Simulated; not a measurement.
# MnTlCl3: parallel and opposed starts, part 2 of 2

Wanted: the moments of MnTlCl3 and the energy of each order that was tried.

Plane-wave spin-polarised DFT; first run at PBEsol with U = 3.2 eV on Mn d; each input names its own settings.

So far, largest site moment (μB): step 2 (run 1 (ferro +)) 4.47; step 3 (order 2, typed as antiferro q=(1/2,1/2,1/2) +−) 4.42; step 4 (start 3: antiferro q=(0,0,1/2) +−) 4.45.

## 5. Start 4: antiferro q=(0,1/2,1/2) +−

Level of this step: PBEsol with U = 3.2 eV on Mn d; plane-wave spin-polarised DFT, collinear, default PAW files, self-consistent single point.

The shells start from the occupation matrices of the lowest run so far, in the hope that the orders share one orbital state.

This order needs a doubled cell of 10 atoms.

This run holds the same structure in another cell (b 5.069 → 10.139 Å, c 10.139 → 7.169 Å, α 90.0 → 45.0°).

Input file input.yaml:

```yaml
crystal:
  lattice:
    - [5.069273, 0.0, 0.0]
    - [0.0, 10.138546, 0.0]
    - [0.0, 5.069273, 5.069273]
  atoms:
    - { symbol: Mn, position: [0.5, 0.0, 0.5], spin: 4.5 }
    - { symbol: Mn, position: [0.5, 0.5, 0.5], spin: -4.5 }
    - { symbol: Tl, position: [0.0, 0.0, 0.0] }
    - { symbol: Tl, position: [0.0, 0.5, 0.0] }
    - { symbol: Cl, position: [0.0, 0.0, 0.5] }
    - { symbol: Cl, position: [0.0, 0.5, 0.5] }
    - { symbol: Cl, position: [0.5, 0.25, 0.0] }
    - { symbol: Cl, position: [0.5, 0.75, 0.0] }
    - { symbol: Cl, position: [0.5, 0.75, 0.5] }
    - { symbol: Cl, position: [0.5, 0.25, 0.5] }
magnetization:
  spin_polarized: true
kpoints:
  mp_grid: { grid: [6, 3, 6] }
hamiltonian:
  xc: pbesol
  hubbard:
    occupation_matrices:
      a0_more:
        matrix:
          - [0.9913, 0.0, 0.0, 0.0, 0.0]
          - [0.0, 0.998, 0.0, 0.0, 0.0]
          - [0.0, 0.0, 0.998, 0.0, 0.0]
          - [0.0, 0.0, 0.0, 0.9913, 0.0]
          - [0.0, 0.0, 0.0, 0.0, 0.998]
      a0_less:
        matrix:
          - [0.1067, 0.0, 0.0, 0.0, 0.0]
          - [0.0, 0.0297, 0.0, 0.0, 0.0]
          - [0.0, 0.0, 0.0297, 0.0, 0.0]
          - [0.0, 0.0, 0.0, 0.1067, 0.0]
          - [0.0, 0.0, 0.0, 0.0, 0.0297]
    sites:
      - { site: 0, l: d, u_eff: 3.2, starting_ns: [{ spin: up, occupation_matrix: a0_more }, { spin: down, occupation_matrix: a0_less }] }
      - { site: 1, l: d, u_eff: 3.2, starting_ns: [{ spin: up, occupation_matrix: a0_less }, { spin: down, occupation_matrix: a0_more }] }
    projectors: ortho-atomic
scf:
  occupations: { method: fermi_dirac, width: 0.1 }
  lower_state_search: "off"
checkpoint:
  write: ground.run
  compress: false
  write_wavefunctions: false
  write_every: 100000
```

On the command line:

```
$ dft run input.yaml --threads 4 --pin off --max-ram 8192MiB --backend cpu --events-out ev --progress --plain --runs-dir out
```

Numbers of over 12 decimals in the logs are rounded to 6 here.

The program printed:

```text
[...]
Crystal: 10 atoms, lattice volume = 260.536 Å³
Basis set: ecut = 420 eV, 5061 PW (Γ)
Bands: 65, of which v1, the nominal top of the filled ones, is band 49 counted from 1 (48 counted from 0)
Symmetry: 16 space group operations
[...]
k-points: 24 of 108
[...]
Starting moments: Σ|m| = 9 μB on 2 of 10 sites
[...]
Free energy (F): -36702.212187 eV
[...]
Internal energy: -36702.212187 eV  (E = F + TS)
E sigma→0 (E₀):  -36702.212187 eV
Entropy (-TS):   -0.000000 eV (-0.000 meV/atom)
Fermi energy:    5.829047 eV
[...]
--- Specified on-site occupations, and those of the state reported ---
  electrons in the specified blocks: 10.5582 specified, 10.5444 found
[...]
Occupation matrices written to <dir>
[key lines of the parts left out:]
SCF converged after 11 iterations
Magnetization: 0.0000 μB (49.0000 up, 49.0000 down)
```

Elapsed: 9 s, on 4 threads of Arm Neoverse V1, shared host; peak memory 1.2 GiB; 34 s of CPU time.

The run ends antiferromagnetic, with moments up to 4.44 μB, 5.48 meV an atom below the first run in free energy.

## 6. Order 5, typed as ferro +

The same order again, its shells started from the orbital state of the lowest run.

Input file input.yaml:

```yaml
crystal:
  lattice:
    - [5.069273, 0.0, 0.0]
    - [0.0, 5.069273, 0.0]
    - [0.0, 0.0, 5.069273]
  atoms:
    - { symbol: Mn, position: [0.5, 0.5, 0.5], spin: 4.5 }
    - { symbol: Tl, position: [0.0, 0.0, 0.0] }
    - { symbol: Cl, position: [0.0, 0.5, 0.5] }
    - { symbol: Cl, position: [0.5, 0.5, 0.0] }
    - { symbol: Cl, position: [0.5, 0.0, 0.5] }
magnetization:
  spin_polarized: true
kpoints:
  mp_grid: { grid: [6, 6, 6] }
hamiltonian:
  xc: pbesol
  hubbard:
    occupation_matrices:
      a0_more:
        matrix:
          - [0.9913, 0.0, 0.0, 0.0, 0.0]
          - [0.0, 0.998, 0.0, 0.0, 0.0]
          - [0.0, 0.0, 0.998, 0.0, 0.0]
          - [0.0, 0.0, 0.0, 0.9913, 0.0]
          - [0.0, 0.0, 0.0, 0.0, 0.998]
      a0_less:
        matrix:
          - [0.1067, 0.0, 0.0, 0.0, 0.0]
          - [0.0, 0.0297, 0.0, 0.0, 0.0]
          - [0.0, 0.0, 0.0297, 0.0, 0.0]
          - [0.0, 0.0, 0.0, 0.1067, 0.0]
          - [0.0, 0.0, 0.0, 0.0, 0.0297]
    sites:
      - { site: 0, l: d, u_eff: 3.2, starting_ns: [{ spin: up, occupation_matrix: a0_more }, { spin: down, occupation_matrix: a0_less }] }
    projectors: ortho-atomic
scf:
  occupations: { method: fermi_dirac, width: 0.1 }
  lower_state_search: "off"
checkpoint:
  write: ground.run
  compress: false
  write_wavefunctions: false
  write_every: 100000
```

The program printed:

```text
[...]
Crystal: 5 atoms, lattice volume = 130.268 Å³
Basis set: ecut = 420 eV, 2517 PW (Γ)
Bands: 33, of which v1, the nominal top of the filled ones, is band 25 counted from 1 (24 counted from 0)
Symmetry: 48 space group operations
[...]
k-points: 20 of 216
[...]
Starting moments: Σ|m| = 4.5 μB on 1 of 5 sites
[...]
Free energy (F): -18351.078673 eV
[...]
Internal energy: -18351.078672 eV  (E = F + TS)
E sigma→0 (E₀):  -18351.078673 eV
Entropy (-TS):   -0.000001 eV (-0.000 meV/atom)
Fermi energy:    5.915378 eV
[...]
--- Specified on-site occupations, and those of the state reported ---
  electrons in the specified blocks: 5.2791 specified, 5.2551 found
[...]
Occupation matrices written to <dir>
[key lines of the parts left out:]
SCF converged after 10 iterations
Magnetization: 5.0000 μB (27.0000 up, 22.0000 down)
```

The job ended after 3.4 s (4 threads; peak memory 0.53 GiB).

The run ends ferromagnetic, with moments up to 4.47 μB.

It ends on the same state as the earlier run of this order.

## 7. Ranking

Lowest of the starts tried; no proof of the ground state. Ranking, by row:

| typed order | final state | order kept | energy over the lowest (meV an atom) | energy (meV a magnetic atom) | largest moment (μB) | net moment (μB a cell) | atoms |
| --- | --- | --- | --- | --- | --- | --- | --- |
| antiferro q=(1/2,1/2,1/2) +- | antiferromagnetic | yes | 0 | 0 | 4.423 | 0 | 10 |
| antiferro q=(0,1/2,1/2) +- | antiferromagnetic | yes | 1.76 | 8.8 | 4.438 | 0 | 10 |
| antiferro q=(0,0,1/2) +- | antiferromagnetic | yes | 4.152 | 20.76 | 4.455 | 0 | 10 |
| ferro + | ferromagnetic | yes | 7.244 | 36.22 | 4.474 | 5 | 5 |

## 8. Against a Heisenberg model

Couplings from a run on the lowest state (constrained moments), the nearest shells, then any above a tenth of the largest J:

| pair | distance (Å) | mean J (meV) | range within the shell (meV) |
| --- | --- | --- | --- |
| Mn–Mn | 5.07 | -2.34 | 0 |
| Mn–Mn | 7.17 | -0.118 | 0 |
| Mn–Mn | 8.78 | -0.00586 | 0 |

With E = −Σ J e·e over ordered pairs, summed pair by pair out to 10.14 Å, the orders cost (meV a magnetic atom):

| typed order | self-consistent | from the couplings |
| --- | --- | --- |
| antiferro q=(1/2,1/2,1/2) +- | 0.0 | 0.0 |
| antiferro q=(0,1/2,1/2) +- | 8.8 | 7.6 |
| antiferro q=(0,0,1/2) +- | 20.8 | 16.8 |
| ferro + | 36.2 | 28.2 |

## 9. Summary of results

```yaml
lowest_state_found: antiferromagnetic (typed antiferro q=(1/2,1/2,1/2) +−)
largest_site_moment_in_that_state: 4.42 μB
net_moment_a_cell_in_that_state: 0 μB
next_state: antiferromagnetic, 8.80 meV a magnetic atom higher
```

What this shows: Of the runs that finished, the antiferromagnetic state from the start «antiferro q=(1/2,1/2,1/2) +−» lies lowest, with moments up to 4.42 μB, 8.8 meV a magnetic atom below the next, another antiferromagnetic state. The moments on Mn change by no more than 2 % between the orders, so they keep their size. The couplings rank the orders as the self-consistent runs do; the largest miss is 8.05 meV, on an order at 36.2 meV.

Caveats: Only 4 distinct end states were reached, which is no proof of the ground state: further patterns and wavevectors are not in the ranking. The cell is a computed entry of a database, at its computed volume; whether it is the phase that this substance takes at low temperature was not checked, so the results belong to this structure alone. The program's own search for lower states was off in the run that this rests on.

[Logs and program files are shortened in this print: banners, set-up blocks, solver, clock and traceback lines can be left out without a mark of their own.]

[Logs are printed without paths, hosts, clocks, repeated set-up lines and the standing remarks that a program may print on its own settings, such as how far it seeks lower states.]

[Hosts, paths, dates, database ids (printed as entryN), source tags and the programs' standing remarks are cut or masked in the printed files.]

[Where a cell is said to come from a database of computed structures, the database is the Materials Project.]
